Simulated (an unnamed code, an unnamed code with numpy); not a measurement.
**Band extrema and thermoelectric coefficients of HfO2**

Aim: where do the bands of HfO2 have their extrema, how heavy are electrons and holes, and what Seebeck coefficient follows?

Program: the unnamed code. Level of theory: DFT PBEsol, scalar-relativistic, plane waves, PAW; PAW set soft_1. Results are calculated unless marked as measured.

This is a report of a sequence of runs, with most program output left out.

## Step 1: The starting structure

The structure is tetragonal, space group P4_2/nmc (No. 137). Conventional cell: a = 3.558 Å, b = 3.558 Å, c = 5.172 Å, α = 90.00°, β = 90.00°, γ = 90.00°. Nearest to Hf lie 8 O at 2.05 to 2.37 Å. Nearest to O lie 4 Hf at 2.05 to 2.37 Å. Farther neighbours and most contacts between anions are not listed.

## Step 2: A first look on a coarse mesh

A coarse mesh with broad smearing shows cheaply whether there is a gap and how far the cell is from rest. The later settings follow from it.

The input, input.yaml:

```yaml
crystal:
  lattice:
    - [3.55801933, 0.0, 0.0]
    - [0.0, 3.55801933, 0.0]
    - [0.0, 0.0, 5.17186121]
  atoms:
    - { symbol: Hf, position: [0.5, 0.5, 0.5] }
    - { symbol: Hf, position: [0.0, 0.0, 0.0] }
    - { symbol: O, position: [0.0, 0.5, 0.69720788] }
    - { symbol: O, position: [0.5, 0.0, 0.80279212] }
    - { symbol: O, position: [0.5, 0.0, 0.30279212] }
    - { symbol: O, position: [0.0, 0.5, 0.19720788] }
kpoints:
  mp_grid: { grid: [6, 6, 4] }
hamiltonian:
  xc: pbesol
  pseudopotentials: { kind: paw, paw: { folder: soft_1 }, xc_functional: pbe }
scf:
  occupations: { method: gaussian, width: 0.1 }
output:
  forces: true
  stress: true
  eigenvalues: true
basis:
  ecutwfc: 600.0
```

Launch:

```bash
dft run input.yaml --threads 4 --pin off --max-ram 10240MiB --backend cpu --events-out ev --progress --plain --runs-dir out
```

Elapsed: 3.3 s, on 4 threads of Arm Neoverse V1, shared host; peak memory 0.48 GiB.

A gap read on the k-mesh alone can miss the band edges.

This step gave:

```yaml
free_energy: -33451.8730 eV
pressure: 1.955 GPa
energy_per_atom: -5575.3122 eV
volume_per_atom: 10.91 Å³/atom
vbm_k: 0, 0, -0.5
cbm_k: 0, 0, 0
gap_on_the_ground_state_mesh: 4.645 eV
direct_gap_on_the_ground_state_mesh: 4.717 eV
```

Force by atom:

```tsv
atom	x (eV/Å)	y (eV/Å)	z (eV/Å)	size
Hf1	0.0000	0.0000	0.0000	0.0000
Hf2	0.0000	0.0000	0.0000	0.0000
O3	0.0000	0.0000	0.0943	0.0943
O4	0.0000	0.0000	-0.0943	0.0943
O5	0.0000	0.0000	-0.0943	0.0943
O6	0.0000	0.0000	0.0943	0.0943
```

The cell starts compressed (2.0 GPa), and the mesh shows a gap of 4.64 eV.

## Step 3: Relaxation

Band edges move by tens of meV for each per cent of volume, so cell and ions are relaxed before anything is read from the bands.

input.yaml: that of step 2 with these lines changed.

```diff
@@ -18,3 +18,3 @@
 scf:
-  occupations: { method: gaussian, width: 0.1 }
+  occupations: { method: gaussian, width: 0.02 }
 output:
@@ -25 +25,6 @@
   ecutwfc: 600.0
+relax:
+  adjacent_minimum: "off"
+  f_tol: 0.005
+  max_steps: 80
+  cell: { stress_tol: 0.05 }
```

Wall time 16 s (4 threads); peak memory 0.51 GiB; 59 s of CPU time.

Step by step:

```tsv
step	energy less that of the first step (eV)	largest force component (eV/Å)	pressure (GPa)	volume (Å³)
1	0.0000	0.0943	1.95	65.47
2	-0.0035	0.0462	-0.21	65.98
3	-0.0040	0.0269	-0.16	65.92
4	-0.0046	0.0093	0.00	65.80
5	-0.0048	0.0002	0.00	65.75
6*	-0.0048	0.0002	0.00	65.75
```

Relaxation steps marked * repeat the geometry before them on a plane-wave basis chosen anew for their cell, so energy and pressure can jump there.

Forces are held to the 16 operations that the run works with; a distortion that breaks them can't arise in this run.

```tsv
conventional cell, symmetrised	before	after	change
a (Å)	3.558	3.567	+0.3 %
b (Å)	3.558	3.567	+0.3 %
c (Å)	5.172	5.166	-0.1 %
volume (Å³/atom)	10.91	10.96	+0.4 %
```

The atoms that moved most (Å, as changes of fractional coordinates times the final cell):

```tsv
atom	dx	dy	dz	length
O3	0.000	0.000	0.015	0.015
O6	0.000	0.000	0.015	0.015
O5	0.000	0.000	-0.015	0.015
O4	0.000	0.000	-0.015	0.015
```

Numbers from this step:

* free energy: -33451.8778 eV
* pressure: -0.001428 GPa
* energy per atom: -5575.3130 eV
* volume per atom: 10.96 Å³/atom
* VBM k: -0.5, -0.5, -0.5
* gap on the ground-state mesh: 4.568 eV
* direct gap on the ground-state mesh: 4.652 eV

The relaxation ends with a largest force component of 2.3e-4 eV/Å and a pressure of 0.00 GPa.

## Step 4: Tight relaxation

The runs that follow take small differences, which need a base closer to rest than an ordinary relaxation gives.

input.yaml, the sections that differ from step 3:

```yaml
crystal:
  lattice:
    - [3.5673587557, 0.0, 0.0]
    - [0.0, 3.5673587557, 0.0]
    - [0.0, 0.0, 5.1664232074]
  atoms:
    - { symbol: Hf, position: [0.5, 0.5, 0.5] }
    - { symbol: Hf, position: [0.0, 0.0, 0.0] }
    - { symbol: O, position: [0.0, 0.5, 0.7001404762] }
    - { symbol: O, position: [0.5, 0.0, 0.7998595238] }
    - { symbol: O, position: [0.5, 0.0, 0.2998595238] }
    - { symbol: O, position: [0.0, 0.5, 0.2001404762] }
scf:
  occupations: { method: fixed }
relax:
  adjacent_minimum: "off"
  f_tol: 0.001
  max_steps: 60
  cell: { stress_tol: 0.01 }
# kpoints, hamiltonian, output, basis: as in step 3
```

Wall time 6.3 s (4 threads); peak memory 0.5 GiB; 24 s of CPU time.

Little changed from the start: no atom moved by 0.005 Å and no cell edge by 0.1 %.

This step gave:

```yaml
pressure: -0.001435 GPa
```

## Step 5: Bands over the whole zone

A mesh of 14×14×10 points at fixed density shows where the extrema lie and feeds the interpolation.

input.yaml, the sections that differ from step 4:

```yaml
kpoints:
  mp_grid: { grid: [6, 6, 4] }
  band_path:
    path:
      - [[0.0, 0.0, 0.0], [0.0, 0.5, 0.0], [0.5, 0.5, 0.0], [0.0, 0.0, 0.0], [0.0, 0.0, 0.5], [0.0, 0.5, 0.5], [0.5, 0.5, 0.5], [0.0, 0.0, 0.5]]
      - [[0.0, 0.5, 0.0], [0.0, 0.5, 0.5]]
      - [[0.5, 0.5, 0.0], [0.5, 0.5, 0.5]]
    npoints: 8
scf:
  occupations: { method: gaussian, width: 0.01 }
  n_extra_bands: 12
output:
  eigenvalues: true
  boltztrap: { nscf_kmesh: [14, 14, 10] }
checkpoint:
  read: start.run
  write: ck
  compress: false
  write_wavefunctions: false
  write_every: 100000
# crystal, hamiltonian, basis: as in step 4
# relax: removed
```

Wall time 14 s (4 threads); peak memory 0.76 GiB; 55 s of CPU time.

The electronic bands at the labelled points (eV, zero at the Fermi level of the run; v1 is the highest filled band, c1 the lowest empty one):

```tsv
point	v4	v3	v2	v1	c1	c2	c3	c4
Γ	-2.88	-2.41	-2.37	-2.37	2.28	2.34	3.50	3.82
halfway	-3.34	-3.04	-2.55	-2.34	2.76	3.16	3.22	3.81
X	-3.73	-3.73	-2.44	-2.44	2.73	2.73	3.77	3.77
halfway	-2.98	-2.98	-2.62	-2.62	3.17	3.17	3.49	3.49
M	-3.12	-3.12	-2.73	-2.73	3.27	3.27	3.78	3.78
halfway	-3.28	-2.55	-2.49	-2.34	3.22	3.27	3.41	3.50
Γ	-2.88	-2.41	-2.37	-2.37	2.28	2.34	3.50	3.82
halfway	-3.20	-3.20	-2.33	-2.33	2.52	2.61	3.51	3.56
Z	-2.91	-2.91	-2.30	-2.30	3.00	3.00	3.27	3.27
halfway	-3.73	-3.27	-3.06	-2.75	2.93	2.99	3.46	3.49
R	-3.68	-3.68	-3.28	-3.28	2.89	2.89	3.22	3.22
halfway	-3.35	-3.35	-3.01	-3.01	3.32	3.32	3.48	3.48
A	-3.69	-3.69	-2.28	-2.28	3.60	3.60	3.84	3.84
halfway	-3.60	-3.60	-2.78	-2.78	3.06	3.06	3.71	3.71
Z	-2.91	-2.91	-2.30	-2.30	3.00	3.00	3.27	3.27
jump to X	-3.73	-3.73	-2.44	-2.44	2.73	2.73	3.77	3.77
halfway	-3.95	-3.95	-2.84	-2.84	2.82	2.82	3.50	3.50
R	-3.68	-3.68	-3.28	-3.28	2.89	2.89	3.22	3.22
jump to M	-3.12	-3.12	-2.73	-2.73	3.27	3.27	3.78	3.78
halfway	-3.47	-3.47	-2.44	-2.44	3.43	3.43	3.82	3.82
A	-3.69	-3.69	-2.28	-2.28	3.60	3.60	3.84	3.84
```

On this path the gap is indirect, 4.57 eV, with the valence top at A and the conduction bottom at Γ. The least direct gap is 4.65 eV.

## Step 6: Search between mesh points

An extremum need not lie on a mesh point. Small steps around each candidate give slope and curvature, and a Newton step moves towards the true extremum.

input.yaml, the sections that differ from step 5:

```yaml
kpoints:
  mp_grid: { grid: [6, 6, 4] }
output:
  eigenvalues: true
  eigenstates:
    kpoints:
      - [0.0, 0.428571429, 0.0]
      - [0.034524453, 0.428571429, 0.0]
      - [0.0, 0.463095882, 0.0]
      - [0.0, 0.428571429, 0.05]
      - [0.024412475, 0.452983904, 0.0]
      - [0.024412475, 0.404158953, 0.0]
      - [0.024412475, 0.428571429, 0.035355339]
      - [0.024412475, 0.428571429, -0.035355339]
      [... 30 more points cut here ...]
# crystal, hamiltonian, scf, basis, checkpoint: as in step 5
```

The job ended after 3.9 s (4 threads; peak memory 0.47 GiB).

## Step 7: Search between mesh points

input.yaml, the sections that differ from step 6:

```yaml
output:
  eigenvalues: true
  eigenstates:
    kpoints:
      - [0.0, 0.473411182, 0.0]
      - [0.011508151, 0.473411182, 0.0]
      - [0.0, 0.484919333, 0.0]
      - [0.0, 0.473411182, 0.016666667]
      - [0.008137492, 0.481548674, 0.0]
      - [0.008137492, 0.46527369, 0.0]
      - [0.008137492, 0.473411182, 0.011785113]
      - [0.008137492, 0.473411182, -0.011785113]
      [... 30 more points cut here ...]
# crystal, kpoints, hamiltonian, scf, basis, checkpoint: as in step 6
```

It took 3.9 s on 4 threads; peak memory 0.47 GiB; 14 s of CPU time.

## Step 8: Curvature at the band edges

The curvature is taken from levels at small steps around each extremum, in 13 directions and at two step lengths.

input.yaml, the sections that differ from step 7:

```yaml
output:
  eigenvalues: true
  eigenstates:
    kpoints:
      - [0.0, 0.0, 0.0]
      - [0.004542102, 0.0, 0.0]
      - [0.0, 0.004542102, 0.0]
      - [0.0, 0.0, 0.006578094]
      - [0.003211751, 0.003211751, 0.0]
      - [0.003211751, -0.003211751, 0.0]
      - [0.003211751, 0.0, 0.004651415]
      - [0.003211751, 0.0, -0.004651415]
      [... 257 more points cut here ...]
# crystal, kpoints, hamiltonian, scf, basis, checkpoint: as in step 7
```

Elapsed: 15 s, on 4 threads; peak memory 0.87 GiB; 58 s of CPU time.

Numbers from this step:

```yaml
gap: 4.568 eV
least_direct_gap_at_the_extrema: 4.652 eV
```

Principal masses from central differences at 0.008 and 0.03 1/Å; none where several bands meet, where no mass tensor could be fitted or where the gap at the point is too small for a parabola. Band extrema:

```tsv
band	point	k1	k2	k3	valleys in the zone	degeneracy	E - E_VBM (eV)	direct gap there (eV)	m1 (m_e)	m2 (m_e)	m3 (m_e)	DOS mass of one valley (m_e)	conductivity mass (m_e)	non-parabolicity (1/eV)
conduction	Γ	0	0	0	1	1	4.568	4.652	0.797	0.797	0.996	0.859	0.854	-
conduction	Γ-X 0.93	0	0.4652	0	4	1	5.006	5.137	0.897	1.53	8.87	2.3	1.6	-
conduction	Γ-M 0.76	0.3776	0.3776	0	4	1	5.338	5.661	0.808	1.93	2.58	1.59	1.4	-
valence	A	-0.5	-0.5	-0.5	1	2	0	5.884	-	-	-	-	-	-
valence	Z	0	0	-0.5	1	2	-0.0122	5.301	-	-	-	-	-	-
```

Cartesian directions of the cell. Directional masses, by row:

```tsv
band	point	branch from the edge	offset from the edge (eV)	m along 100 (m_e)	m along 010 (m_e)	m along 001 (m_e)	m along 110 (m_e)	m along 101 (m_e)	m along 011 (m_e)	m along 111 (m_e)
conduction	Γ	1	0	0.797	0.797	0.997	0.797	0.886	0.886	0.854
conduction	Γ	2	0.0537	0.586	0.586	1.87	0.587	0.894	0.894	0.763
conduction	Γ-X 0.93	1	0	0.896	1.53	8.83	1.13	1.63	2.61	1.6
conduction	Γ-X 0.93	2	0.0407	1.01	1.48	1.87	1.2	1.31	1.65	1.36
conduction	Γ-M 0.76	1	0	1.14	1.14	2.58	0.808	1.58	1.58	1.05
valence	A	1	0	1.07	1.07	2.37	1.07	1.47	1.47	1.35
valence	A	2	0	1.07	1.07	2.37	1.07	1.47	1.47	1.28
valence	Z	1	0	1.06	1.06	8.25	0.835	1.87	1.87	1.26
valence	Z	2	0	0.687	0.687	8.25	0.835	1.27	1.27	1.13
```

Band alignment, in eV, zero at the valence-band maximum:

```tsv
	energy (eV)
conduction Γ	4.57
conduction Γ	4.62
conduction Γ-X 0.93	5.01
conduction Γ-X 0.93	5.05
conduction Γ-M 0.76	5.34
valence A	0.00
valence A	0.00
valence Z	-0.01
valence Z	-0.01
```

The refined gap is 4.568 eV, within a few meV of the value on the ground-state mesh. Spin–orbit coupling is left out, and with these heavy atoms it can move the edges and change the masses.

## Step 9: Transport from the interpolated bands

The bands are interpolated by star functions and summed on a fine mesh. With rigid bands and one relaxation time τ, the Seebeck coefficient is free of τ and the conductivities scale with it.

This step: DFT PBEsol, scalar-relativistic, plane waves, PAW; PAW set soft_1 (unnamed code with numpy post-processing).

This step gave:

| Quantity | Value |
| --- | --- |
| hole density-of-states mass at 300 K | 6.29 m_e, all valleys |
| electron density-of-states mass at 300 K | 0.949 m_e, all valleys; rough where light |
| gap used | 4.568 eV |

Rigid bands, constant relaxation time; rows that the mesh does not resolve are left out; y agrees with x. Transport, by row, the first 40 of 48 rows:

```tsv
T (K)	doping (cm^-3, + holes)	mu - E_VBM (eV)	S x (uV/K)	S z (uV/K)	sigma/tau x (1/(Ω m s))	sigma/tau z (1/(Ω m s))	kappa_e/tau x (W/(m K s))	kappa_e/tau z (W/(m K s))	S² sigma/tau x (W/(m K² s))	S² sigma/tau z (W/(m K² s))	R_H, B along z (cm³/C)	Lorenz number (1e-8 V²/K²)	conductivity mass (m_e)	minority/majority carriers	mean S with tau ~ 1/DOS (uV/K)
300	-1.00e21	4.825	-43.6	-44.4	2.95e19	1.82e19	2.07e14	1.31e14	5.61e10	3.59e10	-0.0063	2.36	1.1	3.40e-82	-15.8
300	-3.00e20	4.699	-89.1	-86.2	1.01e19	6.35e18	6.59e13	4.22e13	8.00e10	4.72e10	-0.0213	2.19	0.958	1.50e-79	-50.6
300	-1.00e20	4.632	-152.4	-143	3.43e18	2.28e18	2.19e13	1.48e13	7.96e10	4.67e10	-0.0638	2.14	0.925	6.00e-78	-90.7
300	-3.00e19	4.584	-234.8	-220.1	1.02e18	7.29e17	6.70e12	4.67e12	5.65e10	3.53e10	-0.212	2.17	0.913	1.30e-76	-156.2
300	-1.00e19	4.549	-320.2	-304.1	3.41e17	2.50e17	2.25e12	1.58e12	3.50e10	2.31e10	-0.633	2.17	0.907	1.50e-75	-237.7
300	-3.00e18	4.516	-420.2	-403.9	1.02e17	7.57e16	6.76e11	4.74e11	1.81e10	1.23e10	-2.11	2.17	0.904	1.80e-74	-336.6
300	-1.00e18	4.487	-513.7	-497.3	3.42e16	2.53e16	2.25e11	1.58e11	9.01e9	6.26e9	-6.32	2.17	0.903	1.70e-73	-429.9
300	-1.00e17	4.427	-711.7	-695.2	3.42e15	2.54e15	2.25e10	1.58e10	1.73e9	1.23e9	-63.2	2.17	0.902	1.70e-71	-627.7
300	1.00e17	0.2142	968.8	1013	1.46e15	1.69e15	8.84e9	8.76e9	1.37e9	1.74e9	100	1.91	1.83	1.70e-71	866.8
300	1.00e18	0.1546	770.4	814.8	1.46e16	1.69e16	8.84e10	8.76e10	8.67e9	1.12e10	10	1.91	1.83	1.70e-73	668.5
300	3.00e18	0.1262	675.8	720.1	4.38e16	5.08e16	2.65e11	2.63e11	2.00e10	2.64e10	3.33	1.91	1.83	1.90e-74	574
300	1.00e19	0.095	572.3	616.4	1.46e17	1.70e17	8.82e11	8.76e11	4.78e10	6.44e10	1	1.91	1.83	1.70e-75	470.9
300	3.00e19	0.0664	478.4	521.9	4.36e17	5.09e17	2.64e12	2.63e12	9.98e10	1.39e11	0.334	1.91	1.84	1.80e-76	378
300	1.00e20	0.0345	377.3	418.5	1.43e18	1.71e18	8.66e12	8.75e12	2.04e11	2.99e11	0.101	1.9	1.85	1.60e-77	280.1
300	3.00e20	0.0041	289.2	324.7	4.17e18	5.17e18	2.51e13	2.62e13	3.48e11	5.45e11	0.0341	1.89	1.88	1.70e-78	200.8
300	1.00e21	-0.0333	201.9	223.1	1.28e19	1.76e19	7.72e13	8.92e13	5.23e11	8.73e11	0.0105	1.88	1.96	1.20e-79	138.1
600	-1.00e21	4.808	-92.3	-91.7	2.79e19	1.74e19	4.02e14	2.40e14	2.38e11	1.46e11	-0.00633	2.38	1.16	7.10e-41	-33.2
600	-3.00e20	4.675	-156.9	-153.8	9.46e18	5.97e18	1.19e14	7.51e13	2.33e11	1.41e11	-0.0213	2.09	1.02	3.10e-39	-95.9
600	-1.00e20	4.592	-236.5	-230	3.26e18	2.10e18	3.92e13	2.56e13	1.82e11	1.11e11	-0.064	2.01	0.981	4.60e-38	-164.9
600	-3.00e19	4.519	-333.5	-324.9	9.85e17	6.49e17	1.18e13	7.80e12	1.10e11	6.85e10	-0.213	1.99	0.968	6.30e-37	-255
600	-1.00e19	4.459	-425.9	-416.5	3.29e17	2.18e17	3.93e12	2.62e12	5.97e10	3.79e10	-0.639	1.99	0.964	6.10e-36	-345.1
600	-3.00e18	4.396	-528.8	-519.2	9.88e16	6.57e16	1.18e12	7.87e11	2.76e10	1.77e10	-2.13	1.99	0.963	6.90e-35	-447.2
600	-1.00e18	4.338	-623.3	-613.5	3.30e16	2.19e16	3.93e11	2.63e11	1.28e10	8.25e9	-6.38	1.99	0.962	6.20e-34	-541.4
600	-1.00e17	4.219	-821.6	-811.8	3.30e15	2.19e15	3.93e10	2.63e10	2.22e9	1.45e9	-63.8	1.99	0.962	6.20e-32	-739.6
600	1.00e17	0.5044	1073	1085	1.20e15	1.70e15	1.17e10	1.62e10	1.39e9	2.00e9	98.3	1.61	2.06	6.30e-32	1020
600	1.00e18	0.3853	874.7	886.3	1.20e16	1.70e16	1.17e11	1.62e11	9.22e9	1.33e10	9.83	1.61	2.06	6.20e-34	821.9
600	3.00e18	0.3285	780.1	791.6	3.62e16	5.09e16	3.52e11	4.85e11	2.20e10	3.19e10	3.28	1.61	2.06	6.90e-35	727.3
600	1.00e19	0.2662	676.4	687.9	1.20e17	1.70e17	1.17e12	1.62e12	5.51e10	8.03e10	0.983	1.61	2.06	6.20e-36	623.7
600	3.00e19	0.2093	581.8	593.2	3.61e17	5.09e17	3.52e12	4.86e12	1.22e11	1.79e11	0.327	1.61	2.06	6.90e-37	529.4
600	1.00e20	0.1465	478.4	489.6	1.20e18	1.70e18	1.17e13	1.62e13	2.75e11	4.07e11	0.0982	1.61	2.06	6.20e-38	427
600	3.00e20	0.0884	384.8	395.1	3.59e18	5.09e18	3.49e13	4.89e13	5.31e11	7.95e11	0.0327	1.61	2.07	6.70e-39	336
600	1.00e21	0.0213	284.2	292.2	1.18e19	1.70e19	1.15e14	1.65e14	9.51e11	1.45e12	0.00971	1.63	2.09	5.50e-40	243.2
900	-1.00e21	4.77	-146.1	-135.8	2.51e19	1.54e19	5.52e14	2.85e14	5.37e11	2.84e11	-0.00648	2.35	1.29	6.80e-27	-57.3
900	-3.00e20	4.63	-218.1	-210.3	8.49e18	5.30e18	1.72e14	9.54e13	4.04e11	2.34e11	-0.0217	2.19	1.14	1.40e-25	-135.4
900	-1.00e20	4.527	-302	-293.6	2.93e18	1.85e18	5.73e13	3.28e13	2.68e11	1.60e11	-0.0652	2.12	1.1	1.60e-24	-217.1
900	-3.00e19	4.427	-401.7	-392.8	8.91e17	5.67e17	1.72e13	9.98e12	1.44e11	8.75e10	-0.217	2.1	1.08	1.90e-23	-314.9
900	-1.00e19	4.34	-495.1	-486	2.98e17	1.90e17	5.74e12	3.34e12	7.31e10	4.49e10	-0.651	2.09	1.08	1.80e-22	-407.7
900	-3.00e18	4.245	-598.4	-589.2	8.95e16	5.72e16	1.72e12	1.00e12	3.21e10	1.98e10	-2.17	2.09	1.07	2.00e-21	-510.8
900	-1.00e18	4.16	-693	-683.8	2.98e16	1.91e16	5.74e11	3.35e11	1.43e10	8.91e9	-6.51	2.09	1.07	1.80e-20	-605.3
900	-1.00e17	3.981	-891.3	-882.1	2.98e15	1.91e15	5.74e10	3.35e10	2.37e9	1.48e9	-65.1	2.09	1.07	1.80e-18	-803.6
```

Mean of the diagonal. The Seebeck coefficient by p-type doping:

```tsv
p-type doping (cm^-3)	300 K (μV/K)	600 K (μV/K)	900 K (μV/K)
1.0e17	984	1077	1117
1.0e18	785	879	919
3.0e18	691	784	824
1.0e19	587	680	720
3.0e19	493	586	626
1.0e20	391	482	522
3.0e20	301	388	428
1.0e21	209	287	325
```

The density of states has structure finer than the step of the table below, so its rows give means over 0.2 eV, whole bins alone (the curve runs from -1.5 to 6.06 eV). Peaks (eV: height): -0.90: 8.25, -0.42: 6.88, 5.46: 10.4, 5.78: 13.0.

Table of density of states by energy, zero at the valence-band maximum; means over each step:

```tsv
energy (eV)	density of states (states/eV/cell)
-1.4	5.62
-1.2	5.15
-1.0	7.31
-0.8	5.68
-0.6	5.53
-0.4	6.63
-0.2	5.89
0.0	1.34
0.2	0
0.4	0
0.6	0
0.8	0
1.0	0
1.2	0
1.4	0
1.6	0
1.8	0
2.0	0
2.2	0
2.4	0
2.6	0
2.8	0
3.0	0
3.2	0
3.4	0
3.6	0
3.8	0
4.0	0
4.2	0
4.4	0
4.6	0.0923
4.8	0.432
5.0	1.70
5.2	5.15
5.4	8.46
5.6	7.57
5.8	10.6
```

Settings: bands on 14×14×10 points, 1390 star functions (5 a point), sums on 81×81×55; no shift of the gap.

The thermal density-of-states mass of electrons, 0.95 mₑ, agrees with 0.86 mₑ from the curvature and the valley count.

## Step 10: Results

| Quantity | Value |
| --- | --- |
| gap | 4.568 eV, indirect |
| valence-band maximum | A |
| conduction-band minimum | Γ |
| electron masses (mₑ) | 0.797, 0.797, 0.996 |
| hole masses along [100], from the top branch down (mₑ) | 1.07, 1.07 |
| hole masses along [001], from the top branch down (mₑ) | 2.37, 2.37 |
| Seebeck coefficient at 300 K, n-type 1e19 cm⁻³ (x, y, z) | -320, -320, -304 µV/K |
| Seebeck coefficient at 300 K, p-type 1e19 cm⁻³ (x, y, z) | 572, 572, 616 µV/K |

In words: HfO2 has an indirect gap of 4.57 eV at this level, from A to Γ, with conductivity masses of 0.85 mₑ (from the curvature) for electrons and 1.8 mₑ (thermal average) for holes. The valence top is 2-fold degenerate, so holes have several branches whose masses depend on direction. At 1e20 cm⁻³ and 300 K the power factor over τ is larger for holes, by a factor of 3.4; equal relaxation times are assumed, which favours heavy bands. Between 1e17 and 1e18 cm⁻³ the Seebeck coefficient of holes falls by 198 µV/K, the (k/e) ln 10 = 198 µV/K a decade of a non-degenerate gas. At 300 K and 1e18 cm⁻³ the electrons give a Lorenz number of 2.17e-8 V²/K², against 1.86e-8 for one parabolic band: non-parabolic or further bands raise it, and so does an edge that the interpolation resolves poorly, so the value is rough. Semilocal functionals usually give gaps that are too small, and light masses that are too light along with them. Spin–orbit coupling is left out, which can shift and split bands of the heavier elements. The PAW files were made for PBE, whichever functional acts on the valence electrons.

[Launcher and loader lines and one remark on files are left out of these logs.]

[Logs are printed without paths, hosts, clocks, repeated set-up lines and the standing remarks that a program may print on its own settings, such as how far it seeks lower states.]

[Hosts, paths, dates, database ids (printed as entryN), source tags and the programs' standing remarks are cut or masked in the printed files.]
